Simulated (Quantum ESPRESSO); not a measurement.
## C (Diamond): the gap against the share of exact exchange

Aim: the gap of C (Diamond) for a series of mixing parameters, and the slope.

Calculated with Quantum ESPRESSO 7.5; DFT PBE, scalar-relativistic, plane waves, PseudoDojo norm-conserving pseudopotentials, table sr-pbe-0.4.1-standard, in the first sound run; inputs show where later runs differ.

## Step 1: Set-up

The structure is cubic, space group Fd-3m (No. 227). The conventional cell has a = 3.567 Å, b = 3.567 Å, c = 3.567 Å, α = 90.00°, β = 90.00°, γ = 90.00°. Nearest to C lie 4 C at 1.54 Å.

## Step 2: Ground state

The semilocal ground state, on a finer mesh, as the point of departure.

Input file scf.in:

```
 &control
    calculation='scf',
    prefix='x',
    outdir='./tmp',
    pseudo_dir='./pseudo',
    tprnfor=.true.,
    tstress=.true.,
 /
 &system
    ibrav=0,
    nat=2,
    ntyp=1,
    ecutwfc=82.0,
    occupations='fixed',
    nbnd=6,
 /
 &electrons
    conv_thr=1.0d-12,
    mixing_beta=0.7,
    electron_maxstep=100,
 /
ATOMIC_SPECIES
 C      12.0110  C.upf
CELL_PARAMETERS angstrom
     0.000000000    1.783370000    1.783370000
     1.783370000    0.000000000    1.783370000
     1.783370000    1.783370000    0.000000000
ATOMIC_POSITIONS crystal
 C      0.500000000   0.500000000   0.500000000
 C      0.750000000   0.750000000   0.750000000
K_POINTS automatic
 12 12 12 0 0 0
```

The run is started by

```
OMP_NUM_THREADS=1 mpirun -n 4 pw.x -nk 4 -in scf.in > scf.out
```

The log of the run:

```text
Program PWSCF v.7.5

     This program is part of the open-source Quantum ESPRESSO suite
     for quantum simulation of materials; please cite
         "P. Giannozzi et al., J. Phys.:Condens. Matter 21 395502 (2009);
         "P. Giannozzi et al., J. Phys.:Condens. Matter 29 465901 (2017);
         "P. Giannozzi et al., J. Chem. Phys. 152 154105 (2020);
     in publications or presentations arising from this work. More details at

     Message from routine setup:
     using ibrav=0 with symmetry is DISCOURAGED, use correct ibrav instead

     G-vector sticks info
     --------------------
     sticks:   dense  smooth     PW     G-vecs:    dense   smooth      PW
     Sum         511     511    163                 7727     7727    1411

     Using Slab Decomposition

     bravais-lattice index     =            0
     lattice parameter (alat)  =       4.7660  a.u.
     unit-cell volume          =      76.5510 (a.u.)^3
     number of atoms/cell      =            2
     number of atomic types    =            1
     number of electrons       =         8.00
     number of Kohn-Sham states=            6
     kinetic-energy cutoff     =      82.0000  Ry
     charge density cutoff     =     328.0000  Ry
     scf convergence threshold =      1.0E-12
     mixing beta               =       0.7000
     number of iterations used =            8  plain     mixing
     Exchange-correlation= PBE
                           (   1   4   3   4   0   0   0)

     celldm(1)=   4.766014  celldm(2)=   0.000000  celldm(3)=   0.000000
     celldm(4)=   0.000000  celldm(5)=   0.000000  celldm(6)=   0.000000

     crystal axes: (cart. coord. in units of alat)
               a(1) = (   0.000000   0.707107   0.707107 )
               a(2) = (   0.707107   0.000000   0.707107 )
               a(3) = (   0.707107   0.707107   0.000000 )

     reciprocal axes: (cart. coord. in units 2 pi/alat)
               b(1) = ( -0.707107  0.707107  0.707107 )
               b(2) = (  0.707107 -0.707107  0.707107 )
               b(3) = (  0.707107  0.707107 -0.707107 )

     PseudoPot. # 1 for C  read from file:
     ./pseudo/C.upf
     Pseudo is Norm-conserving + core correction, Zval =  4.0
     Using radial grid of 1248 points,  4 beta functions with:
                l(1) =   0
                l(2) =   0
                l(3) =   1
                l(4) =   1

     atomic species   valence    mass     pseudopotential
     C                 4.00    12.01100     C ( 1.00)

     48 Sym. Ops., with inversion, found (24 have fractional translation)

   Cartesian axes

     site n.     atom                  positions (alat units)
         1        C      tau(   1) = (   0.7071068   0.7071068   0.7071068  )
         2        C      tau(   2) = (   1.0606602   1.0606602   1.0606602  )

     number of k points=    72
                       cart. coord. in units 2pi/alat
        k(    1) = (   0.0000000   0.0000000   0.0000000), wk =   0.0011574
        k(    2) = (   0.0589256   0.0589256  -0.0589256), wk =   0.0092593
        k(    3) = (   0.1178511   0.1178511  -0.1178511), wk =   0.0092593
        k(    4) = (   0.1767767   0.1767767  -0.1767767), wk =   0.0092593
        k(    5) = (   0.2357023   0.2357023  -0.2357023), wk =   0.0092593
        k(    6) = (   0.2946278   0.2946278  -0.2946278), wk =   0.0092593
        k(    7) = (  -0.3535534  -0.3535534   0.3535534), wk =   0.0046296
        k(    8) = (   0.1178511   0.0000000  -0.0000000), wk =   0.0069444
        k(    9) = (   0.1767767   0.0589256  -0.0589256), wk =   0.0277778
        k(   10) = (   0.2357023   0.1178511  -0.1178511), wk =   0.0277778
        k(   11) = (   0.2946278   0.1767767  -0.1767767), wk =   0.0277778
        k(   12) = (   0.3535534   0.2357023  -0.2357023), wk =   0.0277778
        k(   13) = (  -0.2946278  -0.4124790   0.4124790), wk =   0.0277778
        k(   14) = (  -0.2357023  -0.3535534   0.3535534), wk =   0.0277778
        k(   15) = (  -0.1767767  -0.2946278   0.2946278), wk =   0.0277778
        k(   16) = (  -0.1178511  -0.2357023   0.2357023), wk =   0.0277778
[...]
k(   65) = (  -0.2357023  -0.4714045   0.7071068), wk =   0.0277778
        k(   66) = (  -0.1767767  -0.4124790   0.6481812), wk =   0.0555556
        k(   67) = (  -0.1178511  -0.3535534   0.5892557), wk =   0.0277778
        k(   68) = (  -0.1178511  -0.4714045   0.7071068), wk =   0.0277778
        k(   69) = (  -0.0589256  -0.4124790   0.6481812), wk =   0.0555556
        k(   70) = (   0.0000000  -0.3535534   0.5892557), wk =   0.0277778
        k(   71) = (  -0.7071068   0.2357023   0.0000000), wk =   0.0138889
        k(   72) = (  -0.7071068   0.3535534   0.0000000), wk =   0.0069444

     Dense  grid:     7727 G-vectors     FFT dimensions: (  32,  32,  32)

     Initial potential from superposition of free atoms

     starting charge       7.9999, renormalised to       8.0000
     Starting wfcs are    8 randomized atomic wfcs

     per-process dynamical memory:    11.6 Mb

     Self-consistent Calculation

     iteration #  1     ecut=    82.00 Ry     beta= 0.70
     Davidson diagonalization with overlap
     ethr =  1.00E-02,  avg # of iterations =  3.1

     total energy              =     -24.06862787 Ry
     estimated scf accuracy    <       0.11053302 Ry

     iteration #  2     ecut=    82.00 Ry     beta= 0.70
     Davidson diagonalization with overlap
     ethr =  1.38E-03,  avg # of iterations =  1.3

     total energy              =     -24.07482392 Ry
     estimated scf accuracy    <       0.00315397 Ry

     iteration #  3     ecut=    82.00 Ry     beta= 0.70
     Davidson diagonalization with overlap
     ethr =  3.94E-05,  avg # of iterations =  4.9

     total energy              =     -24.07571895 Ry
     estimated scf accuracy    <       0.00007733 Ry

     iteration #  4     ecut=    82.00 Ry     beta= 0.70
     Davidson diagonalization with overlap
     c_bands:  1 eigenvalues not converged
     ethr =  9.67E-07,  avg # of iterations =  5.6

     total energy              =     -24.07574778 Ry
     estimated scf accuracy    <       0.00000726 Ry

     iteration #  5     ecut=    82.00 Ry     beta= 0.70
     Davidson diagonalization with overlap
     ethr =  9.07E-08,  avg # of iterations =  2.2

     total energy              =     -24.07574887 Ry
     estimated scf accuracy    <       0.00000003 Ry

     iteration #  6     ecut=    82.00 Ry     beta= 0.70
     Davidson diagonalization with overlap
     ethr =  3.97E-10,  avg # of iterations =  4.3

     total energy              =     -24.07574893 Ry
     estimated scf accuracy    <          2.3E-09 Ry

     iteration #  7     ecut=    82.00 Ry     beta= 0.70
     Davidson diagonalization with overlap
     ethr =  2.90E-11,  avg # of iterations =  2.3

     total energy              =     -24.07574893 Ry
     estimated scf accuracy    <          9.6E-11 Ry

     iteration #  8     ecut=    82.00 Ry     beta= 0.70
     Davidson diagonalization with overlap
     ethr =  1.20E-12,  avg # of iterations =  2.8

     total energy              =     -24.07574893 Ry
     estimated scf accuracy    <          4.8E-12 Ry

     iteration #  9     ecut=    82.00 Ry     beta= 0.70
     Davidson diagonalization with overlap
     ethr =  1.00E-13,  avg # of iterations =  1.8

     End of self-consistent calculation

          k = 0.0000 0.0000 0.0000 (   941 PWs)   bands (ev):

    -8.1302  13.3588  13.3588  13.3588  18.9832  18.9832

          k = 0.0589 0.0589-0.0589 (   944 PWs)   bands (ev):

    -7.9381  12.1328  13.0356  13.0356  19.4062  19.4066

          k = 0.1179 0.1179-0.1179 (   947 PWs)   bands (ev):

    -7.3638   9.6001  12.3328  12.3328  20.3264  20.3264

          k = 0.1768 0.1768-0.1768 (   947 PWs)   bands (ev):

    -6.4159   6.7615  11.6070  11.6070  21.1878  21.1882

          k = 0.2357 0.2357-0.2357 (   956 PWs)   bands (ev):

    -5.1153   3.9795  11.0302  11.0302  21.6831  21.6833

          k = 0.2946 0.2946-0.2946 (   951 PWs)   bands (ev):

    -3.5371   1.4709  10.6689  10.6689  21.8494  21.8497

          k =-0.3536-0.3536 0.3536 (   960 PWs)   bands (ev):

    -2.3541  -0.0285  10.5466  10.5466  21.8749  21.8753

          k = 0.1179 0.0000-0.0000 (   945 PWs)   bands (ev):

    -7.8740  12.4473  12.4473  12.7438  18.7888  20.1136

          k = 0.1768 0.0589-0.0589 (   945 PWs)   bands (ev):

    -7.4273  10.4621  11.6429  12.4124  19.0846  21.1883

          k = 0.2357 0.1179-0.1179 (   948 PWs)   bands (ev):

    -6.6039   7.7681  10.9195  11.7466  19.9399  22.1247

          k = 0.2946 0.1768-0.1768 (   961 PWs)   bands (ev):

    -5.4194   4.9935  10.4108  10.9962  20.7223  22.5863

          k = 0.3536 0.2357-0.2357 (   953 PWs)   bands (ev):

    -3.9206   2.3952  10.1670  10.3516  21.1873  22.7037

          k =-0.2946-0.4125 0.4125 (   964 PWs)   bands (ev):

    -2.3992   0.3589   9.9006  10.1984  21.4828  22.5077

          k =-0.2357-0.3536 0.3536 (   961 PWs)   bands (ev):

    -2.8479   0.9128   9.6898  10.4922  21.7655  22.2130

          k =-0.1768-0.2946 0.2946 (   956 PWs)   bands (ev):

    -4.4495   3.2333   9.7452  11.0170  21.8059  21.9995

          k =-0.1179-0.2357 0.2357 (   955 PWs)   bands (ev):

    -5.8530   5.9172  10.0763  11.7148  21.1602  21.9836

          k =-0.0589-0.1768 0.1768 (   949 PWs)   bands (ev):

[...]
k =-0.0000-0.1179 0.1179 (   939 PWs)   bands (ev):

[...]
k = 0.2357 0.0000-0.0000 (   950 PWs)   bands (ev):

[...]
k = 0.2946 0.0589-0.0589 (   957 PWs)   bands (ev):

[...]
k = 0.3536 0.1179-0.1179 (   965 PWs)   bands (ev):

[...]
k = 0.4125 0.1768-0.1768 (   965 PWs)   bands (ev):

[...]
k =-0.2357-0.4714 0.4714 (   972 PWs)   bands (ev):

[...]
k =-0.1768-0.4125 0.4125 (   961 PWs)   bands (ev):

[...]
k =-0.1179-0.3536 0.3536 (   961 PWs)   bands (ev):

[...]
k =-0.0589-0.2946 0.2946 (   958 PWs)   bands (ev):

[...]
k = 0.0000-0.2357 0.2357 (   949 PWs)   bands (ev):

[...]
k = 0.3536 0.0000 0.0000 (   982 PWs)   bands (ev):

[...]
k = 0.4125 0.0589-0.0589 (   969 PWs)   bands (ev):

[...]
k = 0.4714 0.1179-0.1179 (   965 PWs)   bands (ev):

[...]
k =-0.1768-0.5303 0.5303 (   963 PWs)   bands (ev):

[...]
k =-0.1179-0.4714 0.4714 (   967 PWs)   bands (ev):

[...]
k =-0.0589-0.4125 0.4125 (   962 PWs)   bands (ev):

[...]
k = 0.0000-0.3536 0.3536 (   959 PWs)   bands (ev):

[...]
k = 0.4714 0.0000-0.0000 (   962 PWs)   bands (ev):

[...]
k = 0.5303 0.0589-0.0589 (   967 PWs)   bands (ev):

[...]
k =-0.1179-0.5893 0.5893 (   966 PWs)   bands (ev):

[...]
k =-0.0589-0.5303 0.5303 (   963 PWs)   bands (ev):

[...]
k = 0.5893 0.0000-0.0000 (   962 PWs)   bands (ev):

[...]
k = 0.0000-0.5893 0.5893 (   961 PWs)   bands (ev):

[...]
k =-0.7071 0.0000 0.0000 (   982 PWs)   bands (ev):

[...]
k = 0.2357 0.1179 0.0000 (   956 PWs)   bands (ev):

[...]
k = 0.2946 0.1768-0.0589 (   954 PWs)   bands (ev):

[...]
k = 0.3536 0.2357-0.1179 (   957 PWs)   bands (ev):

[...]
k = 0.3536 0.1179 0.0000 (   966 PWs)   bands (ev):

[...]
k = 0.4125 0.1768-0.0589 (   960 PWs)   bands (ev):

[...]
k = 0.0000-0.2357 0.3536 (   962 PWs)   bands (ev):

[...]
k = 0.4714 0.1179-0.0000 (   957 PWs)   bands (ev):

[...]
k = 0.0000-0.3536 0.4714 (   957 PWs)   bands (ev):

[...]
k =-0.1179-0.5893 0.7071 (   969 PWs)   bands (ev):

[...]
k =-0.0589-0.5303 0.6482 (   966 PWs)   bands (ev):

[...]
k =-0.0000-0.4714 0.5893 (   956 PWs)   bands (ev):

[...]
k =-0.7071 0.1179-0.0000 (   962 PWs)   bands (ev):

[...]
k =-0.2357-0.4714 0.7071 (   958 PWs)   bands (ev):

[...]
k =-0.1768-0.4125 0.6482 (   963 PWs)   bands (ev):

[...]
k =-0.1179-0.3536 0.5893 (   960 PWs)   bands (ev):

[...]
k =-0.1179-0.4714 0.7071 (   965 PWs)   bands (ev):

    -1.1170   3.1395   5.4608   6.5593  21.1952  22.5077

          k =-0.0589-0.4125 0.6482 (   961 PWs)   bands (ev):

     0.2524   2.0388   4.6805   6.2652  22.0237  24.2286

          k = 0.0000-0.3536 0.5893 (   963 PWs)   bands (ev):

    -0.2460   2.4634   4.3936   6.8009  22.4872  24.2763

          k =-0.7071 0.2357 0.0000 (   956 PWs)   bands (ev):

     1.1260   1.1260   5.5372   5.5372  21.6395  21.6395

          k =-0.7071 0.3536 0.0000 (   952 PWs)   bands (ev):

     1.3729   1.3729   5.0257   5.0257  24.0410  24.0411

     highest occupied, lowest unoccupied level (ev):    13.3588   17.5653

!    total energy              =     -24.07574893 Ry
     estimated scf accuracy    <          1.8E-14 Ry

     The total energy is the sum of the following terms:
     one-electron contribution =       8.24719120 Ry
     hartree contribution      =       1.93205686 Ry
     xc contribution           =      -8.68030849 Ry
     ewald contribution        =     -25.57468850 Ry

     convergence has been achieved in   9 iterations

     Forces acting on atoms (cartesian axes, Ry/au):

     atom    1 type  1   force =    -0.00000000   -0.00000000   -0.00000000
     atom    2 type  1   force =     0.00000000    0.00000000    0.00000000

     Total force =     0.000000     Total SCF correction =     0.000000

     Computing stress (Cartesian axis) and pressure

          total   stress  (Ry/bohr**3)                   (kbar)     P=       18.49
   0.00012568   0.00000000   0.00000000           18.49        0.00        0.00
   0.00000000   0.00012568   0.00000000            0.00       18.49        0.00
   0.00000000   0.00000000   0.00012568            0.00        0.00       18.49

     Writing all to output data dir ./tmp/x.save/ :
     XML data file, charge density, pseudopotentials, collected wavefunctions

   JOB DONE.
```

It took 2.2 s on 4 MPI ranks of Intel Xeon 6975P-C (Granite Rapids), shared host; peak memory 0.08 GiB; 7.8 s of CPU time.

This step gave:

| Item | Value |
| --- | --- |
| free energy | -327.5673 eV |
| energy per atom | -163.7836 eV |
| volume per atom | 5.672 Å³ |
| pressure | 1.849 GPa |
| gap on the ground-state mesh | 4.207 eV |

At this level the gap is 4.21 eV on the k-mesh of the self-consistent run, which can miss the band edges.

(Continued in part 2 of 3.)

[Launcher and loader lines and one remark on files are left out of these logs.]

[Logs are printed without paths, hosts, clocks, repeated set-up lines and the standing remarks that a program may print on its own settings, such as how far it seeks lower states.]

[Hosts, paths, dates, database ids (printed as entryN), source tags and the programs' standing remarks are cut or masked in the printed files.]
